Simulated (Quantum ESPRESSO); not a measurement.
**Angle-resolved view of monolayer AsP**

Aim: the bands that angle-resolved photoemission would see on monolayer AsP, and the vacuum level.

Method: DFT, PBEsol, plane waves, ultrasoft GBRV pseudopotentials, scalar-relativistic, in the first sound run; inputs show where later runs differ, in Quantum ESPRESSO 7.5.

Report form: the programs' logs are mostly left out.

## Step 1: The starting structure

It takes space group C2/m (No. 12, monoclinic). Conventional cell: a = 11.301 Å, b = 3.513 Å, c = 4.651 Å, α = 90.00°, β = 92.29°, γ = 90.00°. Nearest to As lie 2 P at 2.38 Å and 1 As at 2.54 Å. P has 1 P at 2.22 Å and 2 As at 2.38 Å nearest. Farther neighbours are not listed.

## Step 2: The crystal that the slab is cut from

The crystal itself, as given and without relaxation, is the reference for what the surface changes.

scf.in

```
&control
  calculation = 'scf'
  prefix = 'pes'
  outdir = './tmp'
  pseudo_dir = './pp'
  tprnfor = .true.
  tstress = .true.
/
&system
  ibrav = 0
  nat = 4
  ntyp = 2
  ecutwfc = 40.0
  ecutrho = 200.0
  occupations = 'smearing'
  nbnd = 14
  smearing = 'fd'
  degauss = 0.00147
/
&electrons
  conv_thr = 2.4e-08
  mixing_beta = 0.5
  electron_maxstep = 120
/
ATOMIC_SPECIES
As 74.9216 as_pbesol_v1.uspp.F.UPF
P 30.9738 p_pbesol_v1.5.uspp.F.UPF
CELL_PARAMETERS angstrom
 5.650482669 -1.756662000 0.000000000
 5.650482669 1.756662000 0.000000000
 -0.185884113 0.000000000 4.647651307
ATOMIC_POSITIONS crystal
As 0.605657000 0.605657000 0.417681000
As 0.394343000 0.394343000 0.582319000
P 0.905302000 0.905302000 0.927134000
P 0.094698000 0.094698000 0.072866000
K_POINTS automatic
8 8 6 0 0 0
```

Launch:

```console
> OMP_NUM_THREADS=1 mpirun -n 4 pw.x -nk 4 -in scf.in > scf.out
```

Wall time 27 s (4 MPI ranks of Arm Neoverse V2, shared host).

This step gave:

```
free energy  : -1508.8486 eV
Fermi energy : 5.946 eV
pressure     : -2.269 GPa
```

The run ends at a pressure of -2.27 GPa, with forces up to 0.061 eV/Å.

## Step 3: Relaxation

System of this step: AsP. The cell holds 4 atoms: 2 As and 2 P. Its edges and angles: a = 3.513 Å, b = 4.651 Å, c = 17.386 Å, α = 90.0°, β = 90.0°, γ = 90.0°. It derives from AsP. How the cell was made: sheets cut from a layered crystal; 1 sheet. Regions: L1, 2 atoms (1 P and 1 As); L2, 2 atoms (1 As and 1 P). Vacuum lies along c.

Levels and vacuum steps follow bond lengths, so the atoms are relaxed first. A dispersion term is on.

relax.in

```
&control
  calculation = 'vc-relax'
  prefix = 'pes'
  outdir = './tmp'
  pseudo_dir = './pp'
  tprnfor = .true.
  nstep = 45
  forc_conv_thr = 0.00117
/
&system
  ibrav = 0
  nat = 4
  ntyp = 2
  ecutwfc = 40.0
  ecutrho = 200.0
  occupations = 'smearing'
  nbnd = 18
  smearing = 'fd'
  degauss = 0.00147
  vdw_corr = 'dft-d3'
  dftd3_version = 4
/
&electrons
  conv_thr = 2.4e-08
  mixing_beta = 0.3
  electron_maxstep = 120
  mixing_mode = 'local-TF'
/
&ions
/
&cell
  cell_dofree = '2Dxy'
/
ATOMIC_SPECIES
As 74.9216 as_pbesol_v1.uspp.F.UPF
P 30.9738 p_pbesol_v1.5.uspp.F.UPF
CELL_PARAMETERS angstrom
 3.513324000 0.000000000 0.000000000
 0.000000000 4.651367065 0.000000000
 0.000000000 0.000000000 17.386144487
ATOMIC_POSITIONS crystal
As 0.000000000 0.358874771 0.568622014
P 0.500000000 0.015123834 0.561504372
P 0.500000000 0.887781227 0.438495628
As 0.000000000 0.544030291 0.431377986
K_POINTS automatic
6 6 1 0 0 0
```

Launch:

```console
> OMP_NUM_THREADS=1 mpirun -n 4 pw.x -nk 4 -in relax.in > relax.out
```

Run time: 6.2 min. Hardware: 4 MPI ranks.

The steps of the relaxation:

| step | energy less that of the first step (eV) | largest force (eV/Å) | volume (Å³) |
| --- | --- | --- | --- |
| 1 | 0.0000 | 0.2318 | 284.12 |
| 2 | -0.0109 | 0.1649 | 282.95 |
| 3 | -0.0204 | 0.1132 | 281.66 |
| 4 | -0.0315 | 0.0949 | 279.72 |
| 5 | -0.0431 | 0.1641 | 276.77 |
| 6 | -0.0520 | 0.2627 | 272.52 |
| 7 | -0.0564 | 0.2496 | 270.49 |
| 8 | -0.0620 | 0.1777 | 268.54 |
| 9 | -0.0682 | 0.0189 | 266.14 |
| 10 | -0.0707 | 0.0678 | 265.65 |
| 11 | -0.0735 | 0.1234 | 265.31 |
| 12 | -0.0774 | 0.1695 | 264.76 |
| 13 | -0.0827 | 0.2053 | 263.83 |
| 14 | -0.0896 | 0.2256 | 262.32 |
| 15 | -0.0977 | 0.2119 | 259.95 |
| 16 | -0.1033 | 0.1124 | 256.96 |
| 17 | -0.1049 | 0.0459 | 254.57 |
| 18 | -0.1024 | 0.0345 | 249.98 |
| 19 | -0.1053 | 0.0396 | 253.46 |
| 20 | -0.1055 | 0.0141 | 253.02 |
| 21 | -0.1044 | 0.0143 | 253.02 |

| cell as run | before | after | change |
| --- | --- | --- | --- |
| a (Å) | 3.513 | 3.534 | +0.6 % |
| b (Å) | 4.651 | 4.118 | -11.5 % |

The atoms that moved most (Å, along periodic axes as changes of fractional coordinates times the final cell, across vacuum about the mean position):

| atom | dx | dy | dz | length |
| --- | --- | --- | --- | --- |
| As1 | 0.000 | 0.094 | 0.029 | 0.098 |
| As4 | 0.000 | -0.094 | -0.029 | 0.098 |
| P2 | 0.000 | -0.071 | 0.010 | 0.072 |
| P3 | 0.000 | 0.071 | -0.010 | 0.072 |

Final coordinates:

```cif
data_structure
_symmetry_space_group_name_H-M 'P 1'
_symmetry_Int_Tables_number 1
_cell_length_a 3.5338
_cell_length_b 4.1183
_cell_length_c 17.3861
_cell_angle_alpha 90.000
_cell_angle_beta 90.000
_cell_angle_gamma 90.000
_cell_volume 253.02
loop_
_atom_site_label
_atom_site_type_symbol
_atom_site_fract_x
_atom_site_fract_y
_atom_site_fract_z
_atom_site_occupancy
As1 As 0.00000 0.38162 0.57027 1
P2 P 0.50000 0.99778 0.56208 1
P3 P 0.50000 0.90512 0.43792 1
As4 As 0.00000 0.52129 0.42973 1
```

This step gave:

- free energy: -1509.4668 eV
- Fermi energy: -0.3773 eV
- pressure: 0.006 GPa

The relaxation ends with a largest force of 0.014 eV/Å.

## Step 4: Self-consistent run

The self-consistent run comes first.

scf.in

```
&control
  calculation = 'scf'
  prefix = 'pes'
  outdir = './tmp'
  pseudo_dir = './pp'
  tprnfor = .true.
/
&system
  ibrav = 0
  nat = 4
  ntyp = 2
  ecutwfc = 40.0
  ecutrho = 200.0
  occupations = 'smearing'
  nbnd = 18
  smearing = 'fd'
  degauss = 0.00147
/
&electrons
  conv_thr = 2.4e-08
  mixing_beta = 0.3
  electron_maxstep = 120
  mixing_mode = 'local-TF'
/
ATOMIC_SPECIES
As 74.9216 as_pbesol_v1.uspp.F.UPF
P 30.9738 p_pbesol_v1.5.uspp.F.UPF
CELL_PARAMETERS angstrom
 3.533774660 0.000000000 0.000000000
 0.000000000 4.118284280 0.000000000
 0.000000000 0.000000000 17.386144490
ATOMIC_POSITIONS crystal
As 0.000000000 0.381617400 0.570269050
P 0.500000000 -0.002217680 0.562076740
P 0.500000000 0.905122520 0.437923330
As 0.000000000 0.521287880 0.429730890
K_POINTS automatic
8 6 1 0 0 0
```

Launch:

```console
> OMP_NUM_THREADS=1 mpirun -n 4 pw.x -nk 4 -in scf.in > scf.out
```

Wall time 23 s (4 MPI ranks); 93 s of CPU time.

This step gave:

* free energy: -1508.6692 eV
* Fermi energy: -0.3652 eV

## Step 5: Planar potential and vacuum level

pp.x writes the bare plus Hartree potential and average.x takes its planar mean, whose flat part in the vacuum is the vacuum level.

pp.in

```
&inputpp
  prefix = 'pes'
  outdir = './tmp'
  filplot = 'v.dat'
  plot_num = 11
/
```

average.in

```
1
v.dat
1.0
400
3
3.779
```

Launch:

```console
> OMP_NUM_THREADS=1 pp.x -in pp.in > pp.out
> OMP_NUM_THREADS=1 average.x < average.in > average.out
```

Elapsed: 1.9 s, on 1 MPI rank.

Numbers from this step:

```yaml
work_function_upper_face: 4.084 eV
work_function_lower_face: 4.084 eV
```

The planar mean, electrostatic potential oscillates, so the rows of the table below give means over windows of 0.5 Å about each position, cut where the curve ends. Its maxima inside the range that stand out by 2 % of the span (Å: eV): 7.43: 10.7, 8.69: -0.0433, 9.95: 10.7. Its minima: 6.82: -2.28, 8.08: -6.37, 9.30: -6.37, 10.56: -2.28.

From the Fermi level. The planar mean, electrostatic potential by z; means over each step:

| z (Å) | planar mean, electrostatic potential (eV) |
| --- | --- |
| 0.0 | 4.08 |
| 0.5 | 4.08 |
| 1.0 | 4.08 |
| 1.5 | 4.08 |
| 2.0 | 4.08 |
| 2.5 | 4.08 |
| 3.0 | 4.08 |
| 3.5 | 4.08 |
| 4.0 | 4.08 |
| 4.5 | 4.07 |
| 5.0 | 4.04 |
| 5.5 | 3.91 |
| 6.0 | 3.35 |
| 6.5 | 0.872 |
| 7.0 | 1.53 |
| 7.5 | 8.67 |
| 8.0 | -3.66 |
| 8.5 | -1.26 |
| 9.0 | -2.43 |
| 9.5 | -1.27 |
| 10.0 | 9.03 |
| 10.5 | -0.265 |
| 11.0 | 1.77 |
| 11.5 | 3.56 |
| 12.0 | 3.96 |
| 12.5 | 4.05 |
| 13.0 | 4.08 |
| 13.5 | 4.08 |
| 14.0 | 4.08 |
| 14.5 | 4.08 |
| 15.0 | 4.08 |
| 15.5 | 4.08 |
| 16.0 | 4.08 |
| 16.5 | 4.08 |
| 17.0 | 4.08 |

## Step 6: Projected DOS and spectra

projwfc.x splits the states by atom and shell, which the spectra need, since each shell has its own cross section.

projwfc.in

```
&projwfc
  prefix = 'pes'
  outdir = './tmp'
  filpdos = 'pes'
  ngauss = 0
  degauss = 0.00882
  DeltaE = 0.05
  Emin = -30.37
  Emax = 11.63
/
```

Launch:

```console
> OMP_NUM_THREADS=1 mpirun -n 4 projwfc.x -in projwfc.in > projwfc.out
```

Wall time 0.98 s (4 MPI ranks).

This step gave:

```yaml
zero_of_energy: Fermi level
share_of_occupied_states_in_no_projected_shell: 0.0117 of the occupied states in the window
dos_at_the_fermi_level: 0.7044 states/eV/cell
```

The DOS has structure finer than the step of the table below, so its rows give means over 1 eV, whole bins alone (the curve runs from -15.8 to 4.44 eV). Peaks (eV: height): total -2.5: 4.45, 1.5: 3.96, 2.0: 3.98, 3.7: 4.95; P 3p -5.1: 1.54, -4.8: 1.54, -2.5: 1.96, 3.7: 1.63; As 4p -3.5: 1.43, -2.5: 1.98, 1.5: 1.81, 2.0: 2.22; As 4s -12.6: 1.10, -12.2: 0.863, -10.4: 1.39, -9.9: 0.765; P 3s -14.6: 0.613, -12.8: 0.899, -9.6: 0.656, -8.2: 0.686.

Table of DOS by E, zero at the Fermi level; means over each step; values in states/eV/cell:

| E (eV) | total | P 3p | As 4p | As 4s | P 3s |
| --- | --- | --- | --- | --- | --- |
| -15 | 0.751 | 0.0761 | 0.0780 | 0.290 | 0.305 |
| -14 | 0.782 | 0.109 | 0.103 | 0.276 | 0.293 |
| -13 | 1.47 | 0.194 | 0.149 | 0.596 | 0.529 |
| -12 | 0.973 | 0.126 | 0.0903 | 0.449 | 0.305 |
| -11 | 0.406 | 0.0741 | 0.0438 | 0.199 | 0.0870 |
| -10 | 1.68 | 0.330 | 0.181 | 0.742 | 0.422 |
| -9 | 0.834 | 0.105 | 0.170 | 0.154 | 0.399 |
| -8 | 0.473 | 0.0743 | 0.103 | 0.106 | 0.186 |
| -7 | 0.605 | 0.146 | 0.150 | 0.130 | 0.175 |
| -6 | 1.36 | 0.626 | 0.554 | 0.0783 | 0.0876 |
| -5 | 2.44 | 1.19 | 0.992 | 0.118 | 0.107 |
| -4 | 1.95 | 0.982 | 0.785 | 0.0722 | 0.0779 |
| -3 | 2.35 | 0.959 | 1.17 | 0.0952 | 0.0880 |
| -2 | 2.29 | 0.951 | 1.04 | 0.139 | 0.119 |
| -1 | 1.47 | 0.641 | 0.594 | 0.0782 | 0.117 |
| 0 | 0.475 | 0.175 | 0.226 | 0.0264 | 0.0282 |
| 1 | 2.19 | 0.775 | 0.964 | 0.122 | 0.138 |
| 2 | 3.06 | 0.916 | 1.49 | 0.122 | 0.157 |
| 3 | 2.24 | 0.993 | 0.787 | 0.0416 | 0.101 |

This run's widths, added to any smearing of the DOS itself: Gaussian 0.3 eV, Lorentzian 0.2 eV plus 0.08 an eV of depth. The intensity by binding energy, zero at the Fermi level; values in % of the maximum within 13 eV:

| binding energy (eV) | 21.2 eV | 40.8 eV | 60 eV | 1486.7 eV | 9251.7 eV |
| --- | --- | --- | --- | --- | --- |
| -1 | 2.06 | 2.62 | 2.78 | 2.64 | 2.01 |
| 0 | 9.96 | 11.1 | 11.3 | 11.1 | 7.41 |
| 1 | 46.1 | 54.7 | 59.3 | 50.6 | 32.1 |
| 2 | 69.4 | 73.5 | 76.1 | 72.2 | 46.6 |
| 3 | 75.0 | 74.6 | 76.2 | 72.1 | 42.3 |
| 4 | 59.2 | 65.3 | 73.3 | 58.4 | 34.5 |
| 5 | 67.9 | 76.2 | 84.7 | 69.9 | 43.8 |
| 6 | 39.7 | 49.3 | 53.9 | 47.3 | 33.7 |
| 7 | 15.7 | 31.7 | 33.7 | 34.7 | 33.9 |
| 8 | 11.1 | 33.1 | 34.3 | 37.7 | 40.0 |
| 9 | 12.9 | 47.1 | 48.8 | 54.2 | 59.2 |
| 10 | 12.3 | 54.5 | 60.9 | 73.6 | 95.8 |
| 11 | 5.64 | 36.0 | 40.3 | 50.2 | 67.0 |
| 12 | - | 46.6 | 51.1 | 63.7 | 83.7 |
| 13 | - | 53.9 | 58.5 | 71.3 | 91.4 |
| 14 | - | 39.7 | 42.6 | 50.9 | 63.2 |
| 15 | - | 27.8 | 29.7 | 35.7 | 44.5 |

Maxima picked by a test of local sharpness, so broad peaks and shoulders can be missing; peaks within 0.45 eV of a curve's cut are left out. Valence peaks, by row:

| photon energy (eV) | binding energy (eV) | height (% of the maximum within 13 eV) | main shell | its share (%) |
| --- | --- | --- | --- | --- |
| 21.2 | 4.836 | 69.17 | As 4p | 74.01 |
| 21.2 | 2.436 | 100 | As 4p | 80.14 |
| 21.2 | 1.386 | 56.82 | As 4p | 74.37 |
| 40.8 | 12.69 | 57.28 | P 3s | 57.15 |
| 40.8 | 9.986 | 54.62 | P 3s | 49.6 |
| 40.8 | 4.936 | 76.62 | P 3p | 46.36 |
| 40.8 | 3.536 | 71.05 | P 3p | 44.28 |
| 40.8 | 2.436 | 100 | As 4p | 43.79 |
| 40.8 | 1.386 | 66.57 | P 3p | 43.15 |
| 60 | 12.64 | 62.45 | P 3s | 51.99 |
| 60 | 10.04 | 61.07 | P 3s | 43.45 |
| 60 | 4.886 | 85.47 | P 3p | 76.64 |
| 60 | 3.636 | 76.05 | P 3p | 76.94 |
| 60 | 2.436 | 100 | P 3p | 72.28 |
| 60 | 1.386 | 73.41 | P 3p | 71.69 |
| 1487 | 12.64 | 76.97 | As 4s | 54.73 |
| 1487 | 10.14 | 74.36 | As 4s | 58.6 |
| 1487 | 4.986 | 70.04 | As 4p | 56.44 |
| 1487 | 3.436 | 67.17 | As 4p | 63.55 |
| 1487 | 2.436 | 100 | As 4p | 62.62 |
| 1487 | 1.386 | 62.5 | As 4p | 52.84 |
| 9252 | 12.59 | 100 | As 4s | 75.5 |
| 9252 | 10.19 | 98.57 | As 4s | 79.55 |
| 9252 | 6.836 | 34.14 | As 4s | 57.99 |
| 9252 | 5.086 | 44.2 | As 4s | 43.24 |
| 9252 | 3.486 | 39.14 | As 4p | 47.29 |
| 9252 | 2.386 | 62.65 | As 4p | 43.62 |
| 9252 | 1.436 | 41.89 | As 4s | 45.78 |

Shapes are the site's partial DOS without matrix elements, which overweights lines from ligand s bands. The intensity by emission energy less the core level's binding energy, zero at the Fermi level; read off at these points; 7 of 10 lines; values in % of the unpolarised maximum:

| emission energy less the core level's binding energy (eV) | As K-beta valence | As K-beta valence, E along x | As K-beta valence, E along y | As K-beta valence, E along z | As L3-N1 | P K-beta | P K-beta, E along x |
| --- | --- | --- | --- | --- | --- | --- | --- |
| -15.0 | 8.85 | 9.46 | 9.34 | 7.74 | 48.1 | 6.49 | 6.12 |
| -14.0 | 11.7 | 13.1 | 12.4 | 9.73 | 69.2 | 10.2 | 10.2 |
| -13.0 | 13.9 | 16.2 | 14.0 | 11.4 | 94.1 | 13.8 | 14.2 |
| -12.0 | 14.9 | 18.0 | 14.5 | 12.3 | 93.9 | 13.5 | 16.6 |
| -11.0 | 16.6 | 19.8 | 16.6 | 13.5 | 87.4 | 14.4 | 19.1 |
| -10.0 | 20.2 | 23.9 | 21.3 | 15.5 | 95.3 | 20.4 | 19.1 |
| -9.0 | 24.1 | 28.3 | 26.6 | 17.4 | 61.1 | 15.7 | 12.6 |
| -8.0 | 28.7 | 32.1 | 32.6 | 21.5 | 41.9 | 14.9 | 12.9 |
| -7.0 | 39.9 | 44.1 | 44.7 | 30.9 | 33.2 | 24.4 | 26.5 |
| -6.0 | 60.2 | 65.7 | 65.0 | 50.0 | 28.6 | 56.1 | 62.7 |
| -5.0 | 80.0 | 81.0 | 83.9 | 75.1 | 28.1 | 91.5 | 84.0 |
| -4.3 | 87.9 | 83.4 | 90.9 | 89.3 | 24.5 | 90.0 | 93.7 |
| -4.0 | 90.6 | 83.3 | 92.4 | 96.0 | 23.9 | 88.1 | 94.4 |
| -3.0 | 99.4 | 80.2 | 94.3 | 124 | 26.8 | 89.2 | 92.7 |
| -2.8 | 100.0 | 78.7 | 93.8 | 127 | 28.8 | 94.2 | 90.7 |
| -2.6 | 99.4 | 76.9 | 92.5 | 129 | 30.6 | 98.9 | 92.5 |
| -2.0 | 90.1 | 66.8 | 82.6 | 121 | 29.2 | 84.0 | 73.7 |
| -1.0 | 62.1 | 42.7 | 56.0 | 87.4 | 18.8 | 58.8 | 30.5 |
| 0.0 | 34.3 | 23.1 | 30.5 | 49.1 | 7.65 | 15.2 | 7.51 |
| 1.0 | 18.3 | 12.9 | 16.6 | 25.1 | 3.72 | 5.01 | 3.72 |

Shapes are the site's partial DOS without matrix elements, which overweights lines from ligand s bands. Emission peaks, by row:

| line | energy (eV) | height (%) |
| --- | --- | --- |
| As K-beta valence | -2.786 | 100 |
| As K-beta valence, E along x | -4.236 | 83.44 |
| As K-beta valence, E along y | -3.086 | 94.31 |
| As K-beta valence, E along z | -2.586 | 129.1 |
| As L3-N1 | -12.54 | 100 |
| As L3-N1 | -10.29 | 98.72 |
| As L3-N1 | -2.386 | 31.54 |
| P K-beta | -12.59 | 14.52 |
| P K-beta | -10.09 | 20.45 |
| P K-beta | -4.736 | 94.32 |
| P K-beta | -2.486 | 100 |
| P K-beta, E along x | -10.44 | 22.14 |
| P K-beta, E along x | -3.486 | 100.2 |
| P K-beta, E along x | -2.436 | 94.65 |
| P K-beta, E along y | -12.89 | 14.15 |
| P K-beta, E along y | -9.886 | 21.02 |
| P K-beta, E along y | -4.936 | 83.71 |
| P K-beta, E along y | -2.586 | 114.5 |
| P K-beta, E along y | -1.486 | 90.01 |
| P K-beta, E along z | -12.59 | 13.99 |
| P K-beta, E along z | -9.786 | 21.65 |
| P K-beta, E along z | -4.736 | 111.5 |
| P K-beta, E along z | -2.486 | 92.26 |
| P K-beta, E along z | -1.386 | 90.04 |
| P L2,3 | -12.69 | 100 |
| P L2,3 | -9.536 | 88.58 |
| P L2,3 | -7.036 | 40.59 |
| P L2,3 | -5.686 | 30.81 |
| P L2,3 | -5.236 | 31.91 |
| P L2,3 | -3.686 | 22.47 |
| P L2,3 | -2.486 | 36.07 |
| P L2,3 | -1.086 | 35.7 |

The spectra weight each projected shell by its atomic cross section (Dirac–Hartree–Slater) and angular factor, for linear light with the analyser at 30° from the polarisation. Broadening, on top of any smearing of the DOS itself: a Gaussian of 0.3 eV and a Lorentzian of 0.2 eV plus 0.08 times the binding energy (full widths), Fermi edge at 77 K. Each atom is damped by exp[−depth/(λ cos θ)], θ = 0° from the normal, λ from the universal curve. Curves are cut 10 eV under the photon energy, above any shell that the free atom's threshold puts out of reach, or at the lower edge of the window: 11.2 eV at 21.2 eV, 15.8 eV at 40.8 eV, 15.8 eV at 60 eV, 15.8 eV at 1486.7 eV and 15.8 eV at 9251.7 eV. Dipole terms alone, which is rough above 3 keV; no background, satellites or final-state effects.

How the area divides among the shells (%):

| shell | 21.2 eV | 40.8 eV | 60 eV | 1486.7 eV | 9251.7 eV |
| --- | --- | --- | --- | --- | --- |
| As 4s | 0.1 | 13.8 | 16.0 | 33.7 | 62.9 |
| As 4p | 75.6 | 24.6 | 5.1 | 31.8 | 14.6 |
| P 3s | 1.4 | 33.6 | 31.1 | 25.9 | 21.5 |
| P 3p | 22.9 | 28.0 | 47.8 | 8.5 | 1.0 |

Cross sections used, in Mb an electron:

| shell | 21.2 eV | 40.8 eV | 60 eV | 1486.7 eV | 9251.7 eV |
| --- | --- | --- | --- | --- | --- |
| As 4s | 0.0061 | 0.082 | 0.085 | 9.1e-4 | 2.0e-5 |
| As 4p | 1.3 | 0.10 | 0.033 | 5.2e-4 | 3.5e-6 |
| P 3s | 0.075 | 0.21 | 0.18 | 7.5e-4 | 7.2e-6 |
| P 3p | 0.40 | 0.15 | 0.17 | 1.6e-4 | 2.9e-7 |

The DOS rests on a finite mesh, so a small value at the Fermi level is uncertain. At the Fermi level the DOS is 0.70 states/eV a cell, and on the broadened curves As 4p holds 47 % of the total there.

[end of part 1 of 2]

[Logs are printed without paths, hosts, clocks, repeated set-up lines and the standing remarks that a program may print on its own settings, such as how far it seeks lower states.]

[Hosts, paths, dates, database ids (printed as entryN), source tags and the programs' standing remarks are cut or masked in the printed files.]

[Maps of the electrostatic potential energy from the unnamed code leave out the sawtooth potential of an applied field or a dipole correction, so their vacuum need not be flat; work functions include it.]
